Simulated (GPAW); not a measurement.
## LiAl3 (Pm-3m): the Li K absorption edge

Aim: the near-edge shape at the Li K edge of LiAl3 (Pm-3m), and what the core hole does to it.

Calculated with GPAW 26.7.0; X-ray absorption from dipole matrix elements to empty bands, plane-wave PAW LDA.

**1. The structure**

The structure is cubic, space group Pm-3m (No. 221). Conventional cell: a = 3.996 Å, b = 3.996 Å, c = 3.996 Å, α = 90.00°, β = 90.00°, γ = 90.00°. Nearest to Al lie 4 Li at 2.83 Å and 8 Al at 2.83 Å. Li has 12 Al at 2.83 Å nearest. Farther neighbours are not listed.

As a file:

```cif
data_structure
_symmetry_space_group_name_H-M 'P 1'
_symmetry_Int_Tables_number 1
_cell_length_a 3.9958
_cell_length_b 3.9958
_cell_length_c 3.9958
_cell_angle_alpha 90.000
_cell_angle_beta 90.000
_cell_angle_gamma 90.000
_cell_volume 63.80
loop_
_atom_site_label
_atom_site_type_symbol
_atom_site_fract_x
_atom_site_fract_y
_atom_site_fract_z
_atom_site_occupancy
Al1 Al 0.00000 0.50000 0.50000 1
Al2 Al 0.50000 0.00000 0.50000 1
Al3 Al 0.50000 0.50000 0.00000 1
Li4 Li 0.00000 0.00000 0.00000 1
```

**2. Ground state of the crystal**

The ground state comes first: it tells whether the system has a gap, which decides how the excited electron is treated.

scf.py reads:

```python
import numpy as np
from ase import Atoms
from ase.parallel import parprint, paropen
from gpaw import GPAW, PW, FermiDirac, Mixer, MixerDif, setup_paths
from gpaw.test import gen
setup_paths.insert(0, '.')
gen('Li', name='nch1s', xcname='LDA', corehole=(1, 0, 0), write_xml=True)
from gpaw.mpi import world
world.barrier()

atoms = Atoms('Al3Li',
    cell=[[3.995837, 0, 0],
     [0, 3.995837, 0],
     [0, 0, 3.995837]],
    scaled_positions=[[0, 0.5, 0.5],
     [0.5, 0, 0.5],
     [0.5, 0.5, 0],
     [0, 0, 0]],
    pbc=True)
atoms.calc = calc = GPAW(legacy_gpaw=True, mode=PW(500, force_complex_dtype=True), xc='LDA', setups={3: 'nch1s'},
    kpts={'size': (6, 6, 6), 'gamma': True}, occupations=FermiDirac(0.05),
    charge=0, mixer=Mixer(0.1, 5, 50), maxiter=150,
    convergence={'density': 0.0001, 'eigenstates': 1e-6}, txt='scf.txt')
energy = atoms.get_potential_energy() + calc.get_reference_energy()
ef = calc.get_fermi_level()
out = dict(energy=energy, fermi=ef, forces=atoms.get_forces().tolist())
parprint(f'all-electron energy {energy:.4f} eV, Fermi level {ef:.4f} eV')
ev = np.array([[calc.get_eigenvalues(k, s) for k in range(len(calc.get_ibz_k_points()))] for s in range(calc.get_number_of_spins())])
out['homo'], out['lumo'], out['counts'] = ev[ev < ef].max(), ev[ev > ef].min(), sorted(set((ev < ef).sum((0, 2)).tolist()))
out['filled'] = (ev[:, 0] < ef).sum(1).tolist()
import json
with paropen('out.json', 'w') as f:
    json.dump(out, f)
```

Command:

```sh
$ OMP_NUM_THREADS=1 mpirun -n 4 gpaw python scf.py
```

Numbers of over 12 decimals in the logs are rounded to 6 here.

What it wrote:

```text
Input parameters:
  convergence: {density: 0.0001,
                eigenstates: 1e-06}
  kpts: {gamma: True,
         size: (6, 6, 6)}
  maxiter: 150
  mixer: {backend: pulay,
          beta: 0.1,
          method: separate,
          nmaxold: 5,
          weight: 50}
  mode: {ecut: 500.0,
         force_complex_dtype: True,
         name: pw}
  occupations: {fixmagmom: False,
                name: fermi-dirac,
                width: 0.05}
  setups: {3: nch1s}

Initialize ...

[... PAW data sets ...]

Reference energy: -19934.872727  # eV

Spin-paired calculation

[... convergence settings ...]
Symmetries present (total): 48
  [... symmetry matrices ...]

216 k-points: 6 x 6 x 6 Monkhorst-Pack grid + [1/12,1/12,1/12]
20 k-points in the irreducible part of the Brillouin zone
       k-points in crystal coordinates                weights
   0:     0.00000000    0.00000000    0.00000000          1/216
   1:     0.16666667    0.00000000    0.00000000          6/216
   2:     0.16666667    0.16666667    0.00000000         12/216
   3:     0.16666667    0.16666667    0.16666667          8/216
   4:     0.33333333    0.00000000    0.00000000          6/216
   5:     0.33333333    0.16666667    0.00000000         24/216
   6:     0.33333333    0.16666667    0.16666667         24/216
   7:     0.33333333    0.33333333    0.00000000         12/216
   8:     0.33333333    0.33333333    0.16666667         24/216
   9:     0.33333333    0.33333333    0.33333333          8/216
          ...
  19:     0.50000000    0.50000000    0.50000000          1/216

Wave functions: Plane wave expansion
  Cutoff energy: 500.000 eV
  Number of coefficients (min, max): 1612, 1647
  Pulay-stress correction: 0.000000 eV/Ang^3 (de/decut=0.000000)
  Using FFTW library
  Wavefunction extrapolation:
    Improved wavefunction reuse through dual PAW basis

Occupation numbers: Fermi-Dirac:
  width: 0.0500  # eV

Eigensolver
   Davidson(niter=2)

Densities:
  Coarse grid: 21*21*21 grid
  Fine grid: 42*42*42 grid
  Total Charge: 0.000000

Density mixing:
  Method: separate
  Backend: pulay
  Linear mixing parameter: 0.1
  old densities: 5
  Width of damping distribution: 1.1
  Damping of long wavelength oscillations: 50

[... Hamiltonian set-up ...]
Number of atoms: 4
Number of atomic orbitals: 16
Number of bands in calculation: 10
Number of valence electrons: 10
Bands to converge: occupied

... initialized

Initializing position-dependent things.

Density initialized from atomic densities
Creating initial wave functions:
  10 bands from LCAO basis set

Positions:
   0 Al     0.000000    1.997918    1.997918    ( 0.0000,  0.0000,  0.0000)
   1 Al     1.997918    0.000000    1.997918    ( 0.0000,  0.0000,  0.0000)
   2 Al     1.997918    1.997918    0.000000    ( 0.0000,  0.0000,  0.0000)
   3 Li     0.000000    0.000000    0.000000    ( 0.0000,  0.0000,  0.0000)

Unit cell:
           periodic     x           y           z      points  spacing
  1. axis:    yes    3.995837    0.000000    0.000000    21     0.1903
  2. axis:    yes    0.000000    3.995837    0.000000    21     0.1903
  3. axis:    yes    0.000000    0.000000    3.995837    21     0.1903

  Lengths:   3.995837   3.995837   3.995837
  Angles:   90.000000  90.000000  90.000000

Effective grid spacing dv^(1/3) = 0.1903

iter:   1   -14.947818
iter:   2   -14.942068   -1.87  -0.94
iter:   3   -14.921837   -2.19  -0.98
iter:   4   -14.908651   -3.57  -1.62
iter:   5   -14.907510   -3.74  -1.69
iter:   6   -14.907948c  -4.52  -2.27
iter:   7   -14.907597c  -4.92  -2.33
iter:   8   -14.907594c  -5.67  -2.93
iter:   9   -14.907589c  -7.02c -3.68
iter:  10   -14.907594c  -7.03c -3.50
iter:  11   -14.907594c  -8.67c -5.37c

Converged after 11 iterations.

Dipole moment: (-0.000000, -0.000000, -0.000000) |e|*Ang

Energy contributions relative to reference atoms: (reference = -19934.872727)

Kinetic:        +17.657051
Potential:      -11.423895
External:        +0.000000
XC:             -21.120549
Entropy (-ST):   -0.029289
Local:           -0.005556
SIC:             +0.000000
--------------------------
Free energy:    -14.922238
Extrapolated:   -14.907594

Showing only first 2 kpts
 Kpt  Band  Eigenvalues  Occupancy
  0     3      3.64542    2.00000
  0     4      4.89091    2.00000
  0     5      4.89091    2.00000
  0     6      6.97834    0.00000

  1     3      3.87787    2.00000
  1     4      5.14199    1.99970
  1     5      6.18221    0.00001
  1     6      8.12824    0.00000

Fermi level: 5.58285

No gap
No difference between direct/indirect transitions

Forces in eV/Ang:
  0 Al   -0.00000    0.00000    0.00000
  1 Al    0.00000   -0.00000    0.00000
  2 Al   -0.00000    0.00000   -0.00000
  3 Li    0.00000    0.00000    0.00000
Scalar-relativistic atomic LDA calculation for Li (Lithium, Z=3)
Core hole in 1s state (1s occupation: 2.0)
300 radial gridpoints.
|------------------------------------------------|
|------------------------------------------------|
[... the atom generator's iteration count ...]

Energy contributions:
-------------------------
Kinetic:       +7.239206
XC:            -1.652020
Potential:    -12.922674
-------------------------
Total:         -7.335488

state      eigenvalue         ekin         rmax
-----------------------------------------------
1s^2.0 :    -1.878344     3.502985        0.365
2s^1.0 :    -0.105610     0.233235        3.124
2p^0.0 :    -0.041382     0.137004        3.898
-----------------------------------------------
(units: Bohr and Hartree)

Generating PAW setup
Kinetic energy of the core from tauc = 7.006868
Cutoffs:
rc(s)=2.000
rc(p)=2.000
rc(d)=2.000
rc(vbar)=1.800
rc(comp)=2.000
rc(nct)=2.000

Kinetic energy of the core states: 7.005971
Charge: 0.0
Core electrons: 2.0
Valence electrons: 1.0
Pseudo-core charge: 0.168869
Shape function alpha=2.500
Pseudo-electron charge 1.164086
state    eigenvalue         norm
--------------------------------
2s(1) :    -0.105610     0.995217
*s    :     0.894390
2p(0) :    -0.041382     0.995581
*p    :     0.958618
*d    :     0.000000
--------------------------------

Diagonalizing with gridspacing h=0.050

state   all-electron     PAW
-------------------------------
2s:      -0.105610    -0.105589
2p:      -0.041382    -0.041286
*d:                    0.026692
*f:                    0.061621
-------------------------------
all-electron energy -19949.7803 eV, Fermi level 5.5829 eV
```

The job ended after 4.2 s (4 MPI ranks of Intel Xeon Platinum 8488C (Sapphire Rapids), shared host; peak memory 0.17 GiB; 16 s of CPU time).

The mesh shows no gap, so the system is treated as a metal and the core electron is put at the Fermi level (neutral cell).

**3. Spectrum without a core hole, Li atom 4**

This cheap baseline ignores the attraction of the hole: it shows the absorber's empty states as they are in the ground state. The data set with a hole of occupation 0 only carries the core orbital.

The absorber has 12 Al at 2.83 Å (cuboctahedral, site symmetry m-3m).

xas.py reads:

```python
import numpy as np
from ase import Atoms
from ase.parallel import parprint, paropen
from gpaw import GPAW, PW, FermiDirac, Mixer, MixerDif, setup_paths
from gpaw.test import gen
setup_paths.insert(0, '.')
gen('Li', name='nch1s', xcname='LDA', corehole=(1, 0, 0), write_xml=True)
from gpaw.mpi import world
world.barrier()

atoms = Atoms('Al3Li',
    cell=[[3.995837, 0, 0],
     [0, 3.995837, 0],
     [0, 0, 3.995837]],
    scaled_positions=[[0, 0.5, 0.5],
     [0.5, 0, 0.5],
     [0.5, 0.5, 0],
     [0, 0, 0]],
    pbc=True)
atoms.calc = calc = GPAW(legacy_gpaw=True, mode=PW(500, force_complex_dtype=True), xc='LDA', setups={3: 'nch1s'},
    kpts={'size': (9, 9, 9), 'gamma': True}, occupations=FermiDirac(0.1),
    charge=0, mixer=Mixer(0.1, 5, 50), maxiter=150,
    convergence={'density': 0.0001, 'eigenstates': 1e-6}, txt='scf.txt')
energy = atoms.get_potential_energy() + calc.get_reference_energy()
ef = calc.get_fermi_level()
out = dict(energy=energy, fermi=ef, forces=atoms.get_forces().tolist())
parprint(f'all-electron energy {energy:.4f} eV, Fermi level {ef:.4f} eV')
ev = np.array([[calc.get_eigenvalues(k, s) for k in range(len(calc.get_ibz_k_points()))] for s in range(calc.get_number_of_spins())])
out['homo'], out['lumo'], out['counts'] = ev[ev < ef].max(), ev[ev > ef].min(), sorted(set((ev < ef).sum((0, 2)).tolist()))
out['filled'] = (ev[:, 0] < ef).sum(1).tolist()

from ase.units import Ha
from gpaw.xas import dipole_matrix_elements
nb = int(calc.get_number_of_electrons() / 2) + 41
top, nb = nb, nb + 8 + nb // 12
nscf = calc.fixed_density(kpts={'size': (8, 8, 8), 'gamma': True}, nbands=nb,
    convergence={'bands': top, 'eigenstates': 5e-3}, maxiter=60, txt='nscf.txt')
cell = atoms.cell.array
ops = [cell.T @ U.T @ np.linalg.inv(cell.T) for U in nscf.wfs.kd.symmetry.op_scc]
E = np.arange(-25, 34, 0.1)
fwhm = np.interp(E, [4, 25], [0.9, 3.5])
Y, X, zero, highest = 0, 0, 1e9, 1e9
for spin in range(nscf.get_number_of_spins()):
    wfs = nscf.wfs
    mine = wfs.bd.get_slice()  # this rank's bands
    A = dipole_matrix_elements(wfs.setups[3])
    eps = np.zeros((wfs.kd.nibzkpts, nb))
    d = np.zeros((3, A.shape[1], wfs.kd.nibzkpts, nb), complex)
    for kpt in wfs.kpt_u:
        if kpt.s == spin and 3 in kpt.P_ani:
            eps[kpt.k, mine] = kpt.eps_n * Ha
            d[:, :, kpt.k, mine] = (kpt.weight * wfs.nspins / 2) ** 0.5 * np.inner(A, kpt.P_ani[3])
    world.sum(eps)
    world.sum(d)
    T = np.einsum('amkn,bmkn->abkn', d, d.conj()).real
    T = sum(np.einsum('ai,ijkn,bj->abkn', R, T, R) for R in ops) / len(ops)
    empty = eps > ef
    zero, highest = min(zero, eps[empty].min()), min(highest, eps[:, top - 1].min())
    lines = [(eps, T, empty)] if spin == 0 else lines + [(eps, T, empty)]
for eps, T, empty in lines:
    f = np.einsum('aakn->akn', T).reshape(3, -1)
    x = eps.ravel() - zero
    w = np.interp(x, E, fwhm) / 2.35482
    g = np.exp(-0.5 * ((E[:, None] - x) / w) ** 2) / (w * (2 * np.pi) ** 0.5)
    Y = Y + (f * empty.ravel()) @ g.T
    X = X + (f * ~empty.ravel()) @ g.T
out.update(E=E.round(2).tolist(), xas=Y.tolist(), xes=X.tolist(), zero=zero, valid=highest - zero, nk=len(eps), nb=nb)
for i in range(0, len(E), 10):
    parprint(f'{E[i]:7.2f}', *(f'{v:10.3e}' for v in Y[:, i]))
import json
with paropen('out.json', 'w') as f:
    json.dump(out, f)
```

Command:

```sh
$ OMP_NUM_THREADS=1 mpirun -n 4 gpaw python xas.py
```

What it wrote:

```text
Input parameters:
  convergence: {density: 0.0001,
                eigenstates: 1e-06}
  kpts: {gamma: True,
         size: (9, 9, 9)}
  maxiter: 150
  mixer: {backend: pulay,
          beta: 0.1,
          method: separate,
          nmaxold: 5,
          weight: 50}
  mode: {ecut: 500.0,
         force_complex_dtype: True,
         name: pw}
  occupations: {fixmagmom: False,
                name: fermi-dirac,
[...]
*p    :     0.958618
*d    :     0.000000
--------------------------------

Diagonalizing with gridspacing h=0.050

state   all-electron     PAW
-------------------------------
2s:      -0.105610    -0.105589
2p:      -0.041382    -0.041286
*d:                    0.026692
*f:                    0.061621
-------------------------------
all-electron energy -19949.8930 eV, Fermi level 5.5471 eV
[...]
32.00  1.532e-03  1.532e-03  1.532e-03
  33.00  2.029e-03  2.029e-03  2.029e-03
[key lines of the parts left out:]
Converged after 11 iterations.
Dipole moment: (-0.000000, -0.000000, -0.000000) |e|*Ang
Free energy:    -15.040306
Fermi level: 5.54708
```

It took 10 s on 4 MPI ranks; peak memory 0.22 GiB.

The Li K spectrum, Li atom 4, no core hole (energy from the lowest empty level; intensity scaled to a mean of 1 over the first 20 eV):

| E (eV) | intensity |
| --- | --- |
| -2.0 | 0.00 |
| -1.5 | 0.00 |
| -1.0 | 0.00 |
| -0.5 | 0.05 |
| 0.0 | 0.20 |
| 0.5 | 0.30 |
| 1.0 | 0.35 |
| 1.5 | 0.46 |
| 2.0 | 0.51 |
| 2.5 | 0.51 |
| 3.0 | 0.56 |
| 3.5 | 0.64 |
| 4.0 | 0.67 |
| 4.5 | 0.64 |
| 5.0 | 0.67 |
| 5.5 | 0.65 |
| 6.0 | 0.63 |
| 6.5 | 0.77 |
| 7.0 | 0.99 |
| 7.5 | 1.08 |
| 8.0 | 1.05 |
| 8.5 | 1.02 |
| 9.0 | 1.10 |
| 9.5 | 1.24 |
| 10.0 | 1.29 |
| 10.5 | 1.20 |
| 11.0 | 1.06 |
| 11.5 | 0.96 |
| 12.0 | 0.97 |
| 12.5 | 1.06 |
| 13.0 | 1.16 |
| 13.5 | 1.21 |
| 14.0 | 1.22 |
| 14.5 | 1.24 |
| 15.0 | 1.29 |
| 15.5 | 1.36 |
| 16.0 | 1.45 |
| 16.5 | 1.52 |
| 17.0 | 1.55 |
| 17.5 | 1.53 |
| 18.0 | 1.48 |
| 18.5 | 1.40 |
| 19.0 | 1.31 |
| 19.5 | 1.19 |
| 20.0 | 1.05 |
| 20.5 | 0.90 |
| 21.0 | 0.76 |
| 21.5 | 0.64 |
| 22.0 | 0.56 |
| 22.5 | 0.50 |
| 23.0 | 0.46 |
| 23.5 | 0.43 |
| 24.0 | 0.41 |
| 24.5 | 0.40 |
| 25.0 | 0.39 |
| 25.5 | 0.37 |
| 26.0 | 0.36 |
| 26.5 | 0.34 |
| 27.0 | 0.32 |
| 27.5 | 0.31 |
| 28.0 | 0.29 |
| 28.5 | 0.27 |
| 29.0 | 0.26 |
| 29.5 | 0.25 |
| 30.0 | 0.25 |
| 30.5 | 0.26 |

Main maxima below 24 eV (height): 5.2 eV (0.68), 7.6 eV (1.08), 9.9 eV (1.29) and 17.1 eV (1.55). A K edge sees empty p states on the absorber.

The same matrix elements for filled bands give the Li K emission of Li atom 4 (ground-state approximation; energy from the lowest empty level, largest value 1):

| E (eV) | emission |
| --- | --- |
| -24.00 | 0.00 |
| -23.25 | 0.00 |
| -22.50 | 0.00 |
| -21.75 | 0.00 |
| -21.00 | 0.00 |
| -20.25 | 0.00 |
| -19.50 | 0.00 |
| -18.75 | 0.00 |
| -18.00 | 0.00 |
| -17.25 | 0.00 |
| -16.50 | 0.00 |
| -15.75 | 0.00 |
| -15.00 | 0.00 |
| -14.25 | 0.00 |
| -13.50 | 0.00 |
| -12.75 | 0.00 |
| -12.00 | 0.00 |
| -11.25 | 0.00 |
| -10.50 | 0.00 |
| -9.75 | 0.02 |
| -9.00 | 0.10 |
| -8.25 | 0.21 |
| -7.50 | 0.19 |
| -6.75 | 0.19 |
| -6.00 | 0.45 |
| -5.25 | 0.53 |
| -4.50 | 0.50 |
| -3.75 | 0.51 |
| -3.00 | 0.86 |
| -2.25 | 0.95 |
| -1.50 | 0.88 |
| -0.75 | 0.69 |
| 0.00 | 0.20 |
| 0.75 | 0.01 |
| 1.50 | 0.00 |
| 2.25 | 0.00 |
| 3.00 | 0.00 |

Emission maxima: -4.8 eV (0.55) and -2.0 eV (1.00).

**4. Reference energy of the supercell**

The photon energy needs a difference of total energies, so the cell and mesh of the coming hole run are first run without a hole.

Changes to scf.py since step 2:

```diff
@@ -10,13 +10,17 @@
 
-atoms = Atoms('Al3Li',
-    cell=[[3.995837, 0, 0],
-     [0, 3.995837, 0],
-     [0, 0, 3.995837]],
-    scaled_positions=[[0, 0.5, 0.5],
-     [0.5, 0, 0.5],
+atoms = Atoms('Al6Li2',
+    cell=[[3.995837, 0, 3.995837],
+     [0, 3.995837, 3.995837],
+     [-3.995837, 0, 3.995837]],
+    scaled_positions=[[0, 0.5, 0],
+     [0.5, 0.5, 0.5],
+     [0.5, 0, 0],
+     [0, 0, 0.5],
+     [0, 0.5, 0.5],
      [0.5, 0.5, 0],
-     [0, 0, 0]],
+     [0, 0, 0],
+     [0.5, 0, 0.5]],
     pbc=True)
-atoms.calc = calc = GPAW(legacy_gpaw=True, mode=PW(500, force_complex_dtype=True), xc='LDA', setups={3: 'nch1s'},
-    kpts={'size': (6, 6, 6), 'gamma': True}, occupations=FermiDirac(0.05),
+atoms.calc = calc = GPAW(legacy_gpaw=True, mode=PW(500, force_complex_dtype=True), xc='LDA', setups={6: 'nch1s'},
+    kpts={'size': (6, 6, 6), 'gamma': True}, occupations=FermiDirac(0.1),
     charge=0, mixer=Mixer(0.1, 5, 50), maxiter=150,
```

Command:

```sh
$ OMP_NUM_THREADS=1 mpirun -n 4 gpaw python scf.py
```

What it wrote:

```text
Input parameters:
  convergence: {density: 0.0001,
                eigenstates: 1e-06}
  kpts: {gamma: True,
         size: (6, 6, 6)}
  maxiter: 150
  mixer: {backend: pulay,
          beta: 0.1,
          method: separate,
          nmaxold: 5,
          weight: 50}
  mode: {ecut: 500.0,
         force_complex_dtype: True,
         name: pw}
  occupations: {fixmagmom: False,
                name: fermi-dirac,
[...]
--------------------------------
2s(1) :    -0.105610     0.995217
*s    :     0.894390
2p(0) :    -0.041382     0.995581
*p    :     0.958618
*d    :     0.000000
--------------------------------

Diagonalizing with gridspacing h=0.050

state   all-electron     PAW
-------------------------------
2s:      -0.105610    -0.105589
2p:      -0.041382    -0.041286
*d:                    0.026692
*f:                    0.061621
-------------------------------
all-electron energy -39899.6449 eV, Fermi level 5.6183 eV
[key lines of the parts left out:]
Converged after 11 iterations.
Dipole moment: (0.000000, -0.000000, -0.000000) |e|*Ang
Free energy:    -29.966372
Fermi level: 5.61831
```

Elapsed: 7.7 s, on 4 MPI ranks; peak memory 0.22 GiB; 30 s of CPU time.

Reference energy: -39899.645 eV with the cores included.

(Part 1 of 3 ends here.)

[Banner, clock and machine lines of the logs are left out without a mark of their own.]

[Logs are printed without paths, hosts, clocks, repeated set-up lines and the standing remarks that a program may print on its own settings, such as how far it seeks lower states.]

[Hosts, paths, dates, database ids (printed as entryN), source tags and the programs' standing remarks are cut or masked in the printed files.]

[Lists of maxima count a maximum above −3 eV only where it reaches 4 % of the highest in the window and stands out from its surroundings by 2 % of it (1.5 % where it reaches 55 %); shoulders and weaker maxima are passed over, and of the rest the first, up to two pre-edge ones and the few strongest are named.]
